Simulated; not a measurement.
# CaO (Fm-3m): Y_Ca, q = 0, part 2 of 2

One charge state (0) of a substitutional impurity in CaO (Fm-3m), run in a cell of 54 host atoms with 1 Ca taken out and 1 Y put in.

Plane-wave PAW DFT, r2SCAN; relaxation and single points of a defect supercell.

So far: Starting point; Relaxing the atoms, r2SCAN.

## (3) Single point on the relaxed structure

Level of this step: plane-wave PAW DFT, r2SCAN; single point of a neutral defect supercell on the structure relaxed with r2SCAN; PAW set soft_1.

The relaxed structure is kept and the sampling changed to a 2×2×2 shifted mesh. This run also reports how far each state near the gap is spread, and the spin density at the nuclei.

The sampling is now a 2×2×2 shifted mesh.

Contents of q0_M1.point/input.yaml:

```yaml
crystal:
  checkpoint: "../q0_M1.relax.run"
  host: checkpoint
basis:
  ecutwfc: 500
  xc_grid: 2
hamiltonian:
  xc: r2scan
  pseudopotentials: { kind: paw, paw: { folder: soft_1 } }
kpoints:
  mp_grid: { grid: [2, 2, 2], shift: [0.5, 0.5, 0.5] }
magnetization:
  spin_polarized: true
  initial_magnetization: 1
  spin_locking: { lock_magnetization: hard }
scf:
  occupations: { method: fermi_dirac, width: 0.01 }
  max_iter: 100
output:
  forces: true
  eigenvalues: true
  charged_corrections:
    epsilon: 3.85
    static_epsilon: 16.67
    defect_position: [0.666667, 0.666667, 0.333333]
  eigenstates: { localisation: true }
  populations: true
  efg: {}
  band_densities: [{ bands: [v1, v1] }, { bands: [c1, c1] }]
  write_density: true
  write_potential: true
  volumetric_format: npy
checkpoint:
  read: "../q0_M1.relax.run"
  write: "../q0_M1.point.run"
  compress: false
  write_wavefunctions: false
  write_every: 100000
```

Command:

```console
$ dft run input.yaml --threads 4 --pin off --max-ram 7536MiB --backend cpu --events-out ev --progress --plain --runs-dir out
```

Numbers of over 12 decimals in the logs are rounded to 6 here.

Output:

```text
[...]
crystal.checkpoint: the structure is that of <dir>, a `relax` run, at its step 8: its result, under r2scan at a charge of 0 e; 54 atoms read, 0 with a starting moment; crystal.structure_sha256 for this input is
Y: output.efg is read without spin–orbit coupling, which moves field gradients at and beside such atoms by some per cent and up to a factor of two; PAW files take it under magnetization.noncollinear and magnetization.spin_orbit
[...]
Crystal: 54 atoms, lattice volume = 744.345 Å³
Basis set: ecut = 500 eV, 18883 PW (Γ), exchange–correlation on 150×150×150 points (8 copies of the dense FFT grid, shifted against one another)
Bands: 271, of which v1, the nominal top of the filled ones, is band 217 counted from 1 (216 counted from 0)
Symmetry: 1 space group operations
[...]
k-points: 4 of 8 (time reversal used)
[...]
Stability of the state it starts from, as read at its close in the collinear treatment: not read, because the mixer in use, unlike msr1, does not test its closes by its own steps (another_mixer); its run was given moments
Starting moments: Σ|m| = 1 μB on 54 of 54 sites; this step starts from the density that it was given
[...]
SCF iter  10: F=-66678.036221 eV  HF=-66678.036221 eV  |F-HF|=6.29e-9  |Δ(HF+E_count)|=   3.33e-9  Δρ=1.14e-6 (↑1.13e-6 ↓1.14e-6)  dr2=1.62e-8  dr2_τ=6.19e-10  dr2_m=1.11e-10  M=1.000 μB ∫|m|=1.117 μB  ethr=1.15e-11  ⟨swp⟩=6.1  Hψ=9883  notcnv=0
SCF 1 converged in 10 iterations: F = -66678.036221 eV  dr2 = 1.62e-8
[...]
this state was not tested for a lower state beside it, because the mixer in use, unlike msr1, does not test its closes by its own steps (another_mixer; see scf.mixing.algorithm and scf.lower_state_search)
SCF converged after 10 iterations
Magnetization: 1.0000 μB (217.0000 up, 216.0000 down)
Absolute magnetization: 1.1186 μB (∫|ρ↑−ρ↓|, with the PAW one-centre terms)
[...]
Per-site moments (μB) at R_I (Å): [(0.014420, 0.986942), (-0.000935153, 0.983671), (0.011255, 0.988685), [... 51 left out ...]
Free energy (F): -66678.036221 eV
[...]
Internal energy: -66678.033807 eV  (E = F + TS)
E sigma→0 (E₀):  -66678.035014 eV
Entropy (-TS):   -0.002414 eV (-0.045 meV/atom)
Fermi energy:    12.013339 (↑ 12.106510, ↓ 9.689031) eV
[...]
--- Forces (eV/Å), atoms counted from 1 ---
  atom   1  Ca    -0.04053340    -0.04160109     0.01140455
  atom   2  O      0.01840801     0.01450729    -0.03901640
  [... 10 atoms left out ...]
  atom  13  Ca    -0.05333263     0.09106766     0.04505188
  [... 14 atoms left out ...]
  atom  28  O      0.05093947     0.05544315    -0.00788366
  [... 3 atoms left out ...]
  atom  32  O     -0.04718357     0.04679406     0.04982968
  [... 1 atom left out ...]
  atom  34  O     -0.05780335     0.04747007    -0.04777436
  [... 2 atoms left out ...]
  atom  37  Ca     0.08785953    -0.05242690     0.04456852
  [... 6 atoms left out ...]
  atom  44  O      0.05831286    -0.04812904     0.04259035
  [... 1 atom left out ...]
  atom  46  O      0.04680015    -0.04854508    -0.04849343
  [... 2 atoms left out ...]
  atom  49  Ca    -0.02492283    -0.02275302    -0.09818750
  atom  50  O     -0.04718274    -0.05358540     0.00637851
  atom  51  Y     -0.00467298    -0.00043764    -0.00119258
  [... 3 atoms left out ...]
  max |Σ_I F_I| component: 3.09e-2 eV/Å
--- PAW observables at the nuclei: V_zz in 10²¹ V/m², potentials from the cell's mean, atoms counted from 1 ---
  [... 24 lines on atoms farther from the defect left out ...]
  atom  13  Ca V_zz =    +0.491186   η = 0.7597   by run symmetry: allowed
            electrostatic potential = -2216.926682 V   contact ρ = 41613.816062 e/Å³   contact ρ_s (e/Å³): all electrons -0.032094, valence -0.008891
  [... 28 lines on atoms farther from the defect left out ...]
  atom  28  O  V_zz =    +0.105761   η = 0.4093   by run symmetry: allowed
[...]
atom  32  O  V_zz =    +0.127207   η = 0.5299   by run symmetry: allowed
[...]
atom  34  O  V_zz =    +0.131499   η = 0.5299   by run symmetry: allowed
[...]
atom  37  Ca V_zz =    +0.506670   η = 0.8066   by run symmetry: allowed
[...]
atom  44  O  V_zz =    +0.133755   η = 0.5460   by run symmetry: allowed
[...]
atom  46  O  V_zz =    +0.127296   η = 0.5146   by run symmetry: allowed
[...]
atom  49  Ca V_zz =    +0.451386   η = 0.7808   by run symmetry: allowed
[...]
atom  50  O  V_zz =    +0.103831   η = 0.4214   by run symmetry: allowed
[...]
atom  51  Y  V_zz =    -0.514991   η = 0.5798   by run symmetry: allowed
[...]
--- Band table (eV; the first three rows and the last of 8) ---
[...]
[... further k-points left out ...]
--- Löwdin populations: 54 sites ---
  site symbol       q [e]    m [muB]
     0     Ca      8.3348     0.0010
     1      O      7.3659    -0.0019
  [... 10 atoms left out ...]
    12     Ca      8.3241     0.0015
  [... 14 atoms left out ...]
    27      O      7.2047    -0.0017
  [... 3 atoms left out ...]
    31      O      7.2065    -0.0017
  [... 1 atom left out ...]
    33      O      7.2071    -0.0017
  [... 2 atoms left out ...]
    36     Ca      8.3241     0.0015
  [... 6 atoms left out ...]
    43      O      7.2071    -0.0017
  [... 1 atom left out ...]
    45      O      7.2066    -0.0017
  [... 2 atoms left out ...]
    48     Ca      8.3247     0.0017
    49      O      7.2047    -0.0017
    50      Y     10.1546     0.1315
  [... 3 atoms left out ...]
  spilling = 0.019336 (of n_electrons = 433.000000)
--- Band densities, each state counted as filled ---
  window                                       electrons  max residual (eV)  cut levels
  bands: [v1, v1]                    1.000000 + 1.000000             1.8e-4           0
  bands: [c1, c1]                    1.000000 + 1.000000             1.8e-4           0
```

The job ended after 4.8 min (4 threads of Arm Neoverse V1, shared host; peak memory 5.4 GiB; 18 min of CPU time).

Reading the cycles: dr2 is the Hartree energy of the density residual (eV), the measure of convergence; HF is the Harris–Foulkes estimate of the energy, which meets the free energy F at convergence.

Under r2SCAN at a 2×2×2 shifted mesh the largest force component on this structure is 0.10 eV/Å.

From eigenstates.tsv, first k-point; energies on the run's zero. The participation number counts the atoms that a state is spread over, of 54; bands count from 0.

| spin | band | energy (eV) | occupation | participation | largest share on | share |
| --- | --- | --- | --- | --- | --- | --- |
| down | 210 | 7.168 | 1.00 | 19.7 | O26 | 0.11 |
| down | 211 | 7.173 | 1.00 | 21.7 | O8 | 0.08 |
| down | 212 | 7.185 | 1.00 | 19.0 | O26 | 0.08 |
| down | 213 | 7.304 | 1.00 | 25.0 | O8 | 0.06 |
| down | 214 | 7.444 | 1.00 | 25.9 | O26 | 0.05 |
| down | 215 | 7.446 | 1.00 | 25.7 | O26 | 0.06 |
| down | 216 | 12.156 | 0.00 | 41.3 | Y51 | 0.07 |
| down | 217 | 12.175 | 0.00 | 41.5 | Y51 | 0.07 |
| down | 218 | 12.188 | 0.00 | 41.4 | Y51 | 0.07 |
| down | 219 | 12.674 | 0.00 | 44.2 | Y51 | 0.04 |
| down | 220 | 12.687 | 0.00 | 43.3 | Y51 | 0.04 |
| up | 211 | 7.173 | 1.00 | 21.7 | O8 | 0.08 |
| up | 212 | 7.185 | 1.00 | 19.0 | O26 | 0.08 |
| up | 213 | 7.303 | 1.00 | 25.0 | O8 | 0.06 |
| up | 214 | 7.446 | 1.00 | 25.9 | O26 | 0.05 |
| up | 215 | 7.447 | 1.00 | 25.7 | O26 | 0.06 |
| up | 216 | 12.090 | 0.84 | 39.7 | Y51 | 0.08 |
| up | 217 | 12.126 | 0.13 | 40.7 | Y51 | 0.07 |
| up | 218 | 12.140 | 0.03 | 40.5 | Y51 | 0.07 |
| up | 219 | 12.630 | 0.00 | 43.4 | Y51 | 0.04 |
| up | 220 | 12.637 | 0.00 | 41.9 | Y51 | 0.04 |
| up | 221 | 12.647 | 0.00 | 43.8 | Y51 | 0.04 |

Löwdin populations of the atoms near the centre, and their excess over far atoms of the same element, which can also hold differences between inequivalent host sites (the log counts sites from 0):

```
atom  distance from the centre (Å)  electrons  excess
 Y51                          0.00     10.155       -
 O50                          2.31      7.205  -0.161
 O28                          2.32      7.205  -0.160
 O44                          2.32      7.207  -0.158
 O46                          2.32      7.207  -0.159
 O32                          2.33      7.206  -0.159
 O34                          2.33      7.207  -0.158
Ca13                          3.40      8.324  -0.011
```

The atoms' spheres hold 0.35 of the 1 μB, none over 0.04 μB.

Contact couplings A = (2/3) μ0 ge μB gN μN ρs / (2S h), for each element's most abundant magnetic isotope:

```csv
atom,isotope,distance from the centre (Å),contact spin density (e/Å³),A (MHz)
Y51,89Y,0.00,-0.250,8.1
Ca53,43Ca,3.41,-0.0351,1.6
Ca23,43Ca,4.80,-0.0351,1.6
Ca7,43Ca,4.80,-0.0350,1.6
Ca49,43Ca,3.41,-0.0350,1.6
Ca11,43Ca,4.80,-0.0349,1.6
Ca19,43Ca,4.80,-0.0349,1.6
Ca1,43Ca,4.80,-0.0346,1.5
Ca29,43Ca,4.80,-0.0346,1.5
Ca39,43Ca,3.41,-0.0323,1.4
```

Spin density in the ac plane at fractional y = 0.667, through the centre, with atoms of Ca and Y within 0.45 Å of it.

Values in units of 1e-2 e/Å³, 13 rows by 16 columns, each cell a mean:
```
0.4 0.4 0.1 0.1 0.2 0.3 0.3 0.2 0.1 0.2 0.5 0.4 0.2 0.1 0.2 0.3
0.2 0.2 0.2 0.1 0.1 0.2 0.2 0.1 0.1 0.2 0.2 0.2 0.2 0.1 0.1 0.2
0.1 0.1 0.1 0.2 0.2 0.2 0.2 0.1 0.1 0.2 0.2 0.2 0.1 0.1 0.1 0.2
0.3 0.1 0.1 0.2 0.4 0.4 0.2 0.1 0.2 0.3 0.4 0.4 0.2 0.1 0.2 0.3
0.3 0.3 0.1 0.1 0.3 0.4 0.4 0.2 0.1 0.3 0.5 0.4 0.2 0.1 0.1 0.3
0.2 0.2 0.1 0.1 0.2 0.2 0.3 0.2 0.3 0.3 0.3 0.3 0.2 0.1 0.1 0.1
0.1 0.1 0.1 0.1 0.2 0.1 0.1 0.2 0.3 0.6 0.5 0.2 0.1 0.1 0.1 0.1
0.2 0.2 0.1 0.2 0.3 0.3 0.2 0.2 0.4 0.9 1.2 0.5 0.2 0.1 0.2 0.3
0.4 0.3 0.1 0.2 0.4 0.4 0.4 0.2 0.3 0.8 0.6 0.6 0.6 0.2 0.3 0.4
0.3 0.3 0.1 0.1 0.2 0.3 0.3 0.2 0.2 0.3 0.7 1.2 0.7 0.3 0.2 0.2
0.1 0.2 0.1 0.1 0.1 0.1 0.2 0.1 0.1 0.1 0.3 0.7 0.6 0.3 0.2 0.1
0.2 0.2 0.1 0.1 0.2 0.2 0.1 0.1 0.1 0.2 0.3 0.3 0.3 0.2 0.3 0.2
0.4 0.2 0.1 0.2 0.3 0.3 0.2 0.1 0.1 0.3 0.5 0.5 0.2 0.1 0.3 0.5
```
Columns run along a (10.2 Å), rows up along c (10.2 Å). Atoms in or near the plane, at fractional coordinates: Ca at (0.00, 0.00), Ca at (0.00, 0.33), Ca at (0.00, 0.67), Ca at (0.33, 0.00), Ca at (0.33, 0.33), Ca at (0.33, 0.67), Ca at (0.67, 0.00), Y at (0.67, 0.33), Ca at (0.67, 0.67).

Electrostatic potential energy in the ac plane at fractional y = 0.667, through the centre, with atoms of Ca and Y within 0.45 Å of it. With pseudopotentials it is smooth inside the atoms' cores, unlike the true potential.

Ten even steps from '0' (-57 eV) to '9' (12 eV), each cell a mean:
```
00489998510168999730037999962
54689999864478999985457999997
88899999998889999999888999999
99999999999999999999999999999
99999999999999999999999999999
89999987678999998767899999877
36899986214799998422589999731
02699996100389998500058999730
01589998510269999740037999962
54689999865578999986457999997
88899999998889999999888999999
99999999999999999999999999999
99999999999999999889999999999
89999987678999997556899999877
36899985224799996322479999741
02699986100489997311147999730
00489998510269999631126899972
54689999864578999874336899997
88899999998889999998778999999
99999999999999999999999999999
99999999999999999999999999999
89999987678999998777999999877
36899986224799998522589999742
02699996100389998500158999730
```
Columns run along a (10.2 Å; values clipped at the 3rd and 97th percentile), rows up along c (10.2 Å). Atoms in or near the plane, at fractional coordinates: Ca at (0.00, 0.00), Ca at (0.00, 0.33), Ca at (0.00, 0.67), Ca at (0.33, 0.00), Ca at (0.33, 0.33), Ca at (0.33, 0.67), Ca at (0.67, 0.00), Y at (0.67, 0.33), Ca at (0.67, 0.67).

Valence density in the ac plane at fractional y = 0.667, through the centre, with atoms of Ca and Y within 0.45 Å of it. It is the smooth field of the valence electrons, not physical close to the nuclei.

Ten even steps from '0' (0.1 e/Å³) to '9' (6.4 e/Å³), each cell a mean:
```
87300000278610000148841000015
33200000013310000002320000001
00000000000000000000000000000
00000000000000000000000000000
00000000000000000000000000000
00000000110000000111000000011
41000002563100000365200000146
95100001698400000379720000149
87300000268510000047841000015
23100000013210000002320000001
00000000000000000000000000000
00000000000000000000000000000
00000000000000000000000000000
00000000110000000111000000011
41000002553000001344200000136
96100001698300000354520000048
87300000378510000134541000015
23200000013310000002321000000
00000000000000000000000000000
00000000000000000000000000000
00000000000000000000000000000
00000000110000000110000000011
41000002553100000355200000135
95100001698400000379720000048
```
Columns run along a (10.2 Å), rows up along c (10.2 Å). Atoms in or near the plane, at fractional coordinates: Ca at (0.00, 0.00), Ca at (0.00, 0.33), Ca at (0.00, 0.67), Ca at (0.33, 0.00), Ca at (0.33, 0.33), Ca at (0.33, 0.67), Ca at (0.67, 0.00), Y at (0.67, 0.33), Ca at (0.67, 0.67).

From the caveats of place-levels on the r2SCAN run of this state at a 2×2×2 shifted mesh, each cut to its opening words:

- charge 0 (1 μB): a band-filling correction moves a carrier to the host's band edge, which changes its energy by -0.021 eV
- charge 0 (1 μB): its alignment with the host at atomic sites is doubtful: the cell is too small to show whether the defect's potential has decayed: take a larger one
- charge 0 (1 μB): its moments are held at its close (magnetization.spin_locking), by a field of 0.085 eV a Bohr magneton, and its energy and levels are of the state that this [...]
- charge 0 (1 μB): flagged: stability check not made

## (4) Outcome

- charge: 0
- total moment: 1.00 μB, locked in the input
- energy gained in the first finished relaxation of this state as set up: 0.80 eV, from the randomly displaced start
- largest displacement from the ideal sites: 0.08 Å
- neighbours of Y51: O 2.32, O 2.32, O 2.33, O 2.33, O 2.33, O 2.33 Å
- move of Y51 off its site: 0.00 Å
- states at the filling edge: filled in part

At charge 0 the cell relaxes by 0.80 eV from its start (a figure that depends in part on that start) in its first finished relaxation; after the last one (r2SCAN) atoms stand up to 0.08 Å from the ideal sites. place-levels (r2SCAN) holds charge 0 at 1 μB, and puts (+1/0) at 4.24 eV (with band filling) and (0/−1) at 4.26 eV (with band filling) above the valence top, with a gap of 4.20 eV. The energy fell by 0.803 eV from the randomly displaced start; against the sites as typed, O28 ends farthest off, by 0.08 Å, once the mean shift is taken out. Under r2SCAN at a 2×2×2 shifted mesh, some levels at the filling edge are filled in part, under a smearing of 0.01 eV. Under r2SCAN at a 2×2×2 shifted mesh, the place-levels run that reads this state adds a band-filling term of -0.02 eV, which it does where it finds carriers beyond a band edge of the host. Under r2SCAN the spin or a carrier reads as spread out; as far as it is, those hyperfine couplings shrink as the cell grows and aren't those of a centre alone. Keep in mind: r2SCAN makes the gap too small and tends to spread out bound carriers.

[Logs are printed without paths, hosts, clocks, repeated set-up lines and the standing remarks that a program may print on its own settings, such as how far it seeks lower states.]

[Hosts, paths, dates, database ids (printed as entryN), source tags and the programs' standing remarks are cut or masked in the printed files.]

[A defect's name tells the site on which it was built; relaxed atoms can leave that site.]

[For some hosts the program warned that the k-mesh of the response run may be too coarse for force constants and the static dielectric constant; such warnings are not shown here.]
